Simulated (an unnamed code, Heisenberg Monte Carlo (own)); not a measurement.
## Co3Sn2S2: checking a spin model with pencil and paper

Task: from a short table of exchange couplings for Co3Sn2S2, derive the molecular field and what follows from it.

Main program and level: unnamed code; PBEsol; plane-wave spin-polarised DFT, collinear, default PAW files, exchange couplings from one run's states.

The experiments to compare with:

“Large intrinsic anomalous Hall effect in half-metallic ferromagnet Co3Sn2S2 with magnetic Weyl fermions” (2018, pmc:6134149) reports for Co3Sn2S2, rhombohedral shandite-type with Co kagome layers, by magnetic susceptibility, ZFC and FC at 1 T, H along c (Sn-flux-grown single crystal): ordering temperature (Curie temperature) about 174 K [read from the rise of susceptibility in a 1 T field, not a zero-field critical analysis].

In doubt: couplings from runs with rigid moments are approximate, which bears on exchange couplings and what follows from them.

## Step 1: Starting point

It takes space group R-3m (No. 166, trigonal). The conventional cell has a = 5.357 Å, b = 5.357 Å, c = 13.127 Å, α = 90.00°, β = 90.00°, γ = 120.00°. Co has 2 S at 2.17 Å nearest. Nearest to Sn lie 6 Co at 2.68 Å and 2 S at 2.85 Å. Nearest to Sn lie 6 Co at 2.68 Å and 6 S at 3.16 Å. Nearest to S lie 3 Co at 2.17 Å and 4 Sn at 2.85 to 3.16 Å. Farther neighbours and most contacts between anions are not listed.

## Step 2: The couplings

input.yaml reads:

```yaml
crystal:
  lattice:
    - [2.678695, 1.5465452793, 4.3758]
    - [-2.678695, 1.5465452793, 4.3758]
    - [0.0, -3.0930905587, 4.3758]
  atoms:
    - { symbol: Co, position: [0.0, 0.0, 0.5], spin: 0.3 }
    - { symbol: Co, position: [0.5, 0.0, 0.0], spin: 0.3 }
    - { symbol: Co, position: [0.0, 0.5, 0.0], spin: 0.3 }
    - { symbol: Sn, position: [0.5, 0.5, 0.5] }
    - { symbol: Sn, position: [0.0, 0.0, 0.0] }
    - { symbol: S, position: [0.283, 0.283, 0.283] }
    - { symbol: S, position: [0.717, 0.717, 0.717] }
magnetization:
  spin_polarized: true
kpoints:
  mp_grid: { grid: [8, 8, 8] }
  band_path:
    path:
      - [0.0, 0.0, 0.0]
      - [0.5, 0.5, 0.5]
      - [0.7500574798, 0.2499425202, 0.5]
      - [0.5, -0.2499425201, 0.2499425202]
      - [0.5, 0.0, 0.0]
      - [0.0, 0.0, 0.0]
      - [0.3749712601, -0.3749712601, 0.0]
    npoints: 11
hamiltonian:
  xc: pbesol
scf:
  occupations: { method: fermi_dirac, width: 0.05 }
  lower_state_search: "off"
output:
  write_bands: true
  eigenstates:
    nscf_kmesh: { grid: [8, 8, 8] }
    top_band: c92
    exchange_couplings: { magnetic: [{ species: Co }] }
checkpoint:
  read: ground.run
```

The run is started by

```
dft run input.yaml --threads 4 --pin off --max-ram 15360MiB --backend cpu --events-out ev --progress --plain --runs-dir out
```

Numbers of over 12 decimals in the logs are rounded to 6 here.

The program printed:

```text
[...]
k-point 0 ↑: bands = [... 42 lower, 12.9688, 13.0360, 13.0360, 13.6414, 13.9467, 13.9467, 14.0798, 14.5971, ... 6 higher]
  k-point 1 ↑: bands = [... 42 lower, 12.9635, 13.0671, 13.0770, 13.6926, 13.9564, 14.0088, 14.4224, 14.7048, ... 6 higher]
  k-point 2 ↑: bands = [... 42 lower, 12.9353, 13.0599, 13.1607, 13.8853, 13.8917, 14.2338, 14.8287, 15.4365, ... 6 higher]
  k-point 64 ↓: bands = [... 42 lower, 13.2362, 13.5515, 13.5515, 14.2025, 14.5744, 14.5744, 15.5779, 16.5159, ... 6 higher]
[key lines of the parts left out:]
SCF converged after 3 iterations
Magnetization: 0.9277 μB (45.9638 up, 45.0362 down)
Free energy (F): -28951.339270 eV
Fermi energy:    13.953809 eV
```

It took 25 min on 4 threads of Arm Neoverse V2, shared host; peak memory 3 GiB.

This run about the ferromagnetic state, at constrained moments, gave the couplings below. The convention is E = −Σ J_ij e_i·e_j over ordered pairs of unit vectors, so every pair counts twice and J > 0 favours parallel moments. The Co atoms that carry the moments see the same couplings, so one of them stands for all; s is +1 for neighbours whose moment is parallel in this state and −1 for opposed ones.

```csv
distance (Å),neighbours z,s,J (meV)
2.68,4,+1,1.24
4.64,4,+1,-0.00036
4.64,4,+1,-0.0129
5.36,4,+1,0.613
5.36,2,+1,0.151
5.36,4,+1,0.464
5.36,2,+1,0.355
5.99,8,+1,0.218
7.09,8,+1,0.0655
7.09,8,+1,0.0193
```

Shells beyond 7.09 Å are left out: from this cut on the running sum stays, over the next shells, within 2.5 % of the sum out to 9.7 Å, so closeness to the program's value is partly built in; the exercise shows the formula.

## Step 3: The molecular field

Replace the neighbours of one spin by their thermal mean, ⟨e_j⟩ = s_j m ẑ. Since each pair enters the energy twice, the spin feels E = −h e_z with h = 2 J₀ m and J₀ = Σ z s J. A classical unit vector in this field has m = L(h/k_BT), and the Langevin function starts as L(x) ≈ x/3. A solution with m ≠ 0 first appears where 2 J₀/(3 k_BT) = 1.

| distance (Å) | z × s × J | term (meV) | running J₀ (meV) | 2 J₀/3k_B (K) |
| --- | --- | --- | --- | --- |
| 2.68 | 4 × (+1) × (1.24) | 4.96 | 4.96 | 38.4 |
| 4.64 | 4 × (+1) × (-0.00036) | -0.00144 | 4.96 | 38.4 |
| 4.64 | 4 × (+1) × (-0.0129) | -0.0516 | 4.91 | 38.0 |
| 5.36 | 4 × (+1) × (0.613) | 2.45 | 7.36 | 56.9 |
| 5.36 | 2 × (+1) × (0.151) | 0.302 | 7.66 | 59.3 |
| 5.36 | 4 × (+1) × (0.464) | 1.86 | 9.52 | 73.6 |
| 5.36 | 2 × (+1) × (0.355) | 0.71 | 10.2 | 79.1 |
| 5.99 | 8 × (+1) × (0.218) | 1.74 | 12.0 | 92.6 |
| 7.09 | 8 × (+1) × (0.0655) | 0.524 | 12.5 | 96.7 |
| 7.09 | 8 × (+1) × (0.0193) | 0.154 | 12.6 | 97.9 |

With k_B = 0.08617 meV/K: T = 2 × 12.65 / (3 × 0.08617) = 97.9 K. The program, summing all shells, gives 94.2 K.

## Step 4: Results

| Quantity | Value |
| --- | --- |
| J₀ from the table | 12.6 meV |
| mean-field temperature by hand | 97.9 K |
| mean-field temperature of the program | 94.2 K |

What this shows: The table gives J₀ = 12.6 meV and a mean-field temperature of 97.9 K, 3.9 % from the program's value. Summed by distance, the neighbours at 5.36 Å support the order most, with 5.32 meV. Fluctuations lower the estimate: 76.3 K by Tyablikov, 74.1 K by Monte Carlo (own code), smoothed heat-capacity peak and 82.4 K by its susceptibility peak, against 94.2 K in mean field.

**Limits.** The temperatures are classical; quantum spins would order higher, so which level comes nearest to experiment can rest on a cancellation. On simple test lattices, Monte Carlo cells of this size put the heat-capacity peak about 5 % under the transition. In sibling runs with other settings (the functional and the kind of rotation; 1 of 2 at rigid moments) the mean-field temperature, where this order stays the lowest by its couplings, runs from 58.9 to 96.0 K. This exercise is set only for crystals whose listed pairs give the program's mean-field value within 4 %, so that agreement is no test of the method. Temperatures are for classical spins of fixed length. The cell is a database entry; whether it is the phase that this substance takes at low temperature was not checked, so the results belong to this structure alone. The program's own search for lower states was off in the run that this rests on. This state has no gap, for one spin at least. Whether the real crystal is a metal was not checked: correlation or a distortion that this level or cell lacks can open a gap in such compounds.

Calculation against experiment:

| quantity | measured | mean field, by hand | Tyablikov | Monte Carlo (own code), smoothed heat-capacity peak | its susceptibility peak |
| --- | --- | --- | --- | --- | --- |
| ordering temperature (K) | 174 | 98 (-43.8 %) | 76 (-56.2 %) | 74 (-57.4 %) | 82 (-52.7 %) |

Measured values from pmc:6134149 (2018).

How well it matches: For the ordering temperature, of the levels listed nearest comes mean field, by hand (-43.8 %) and farthest Monte Carlo (own code), smoothed heat-capacity peak (-57.4 %). No cell relaxation is part of this session.

[Logs and program files are shortened in this print: banners, set-up blocks, solver, clock and traceback lines can be left out without a mark of their own.]

[Logs are printed without paths, hosts, clocks, repeated set-up lines and the standing remarks that a program may print on its own settings, such as how far it seeks lower states.]

[Hosts, paths, dates, database ids (printed as entryN), source tags and the programs' standing remarks are cut or masked in the printed files.]

[Where a cell is said to come from a database of computed structures, the database is the Materials Project.]
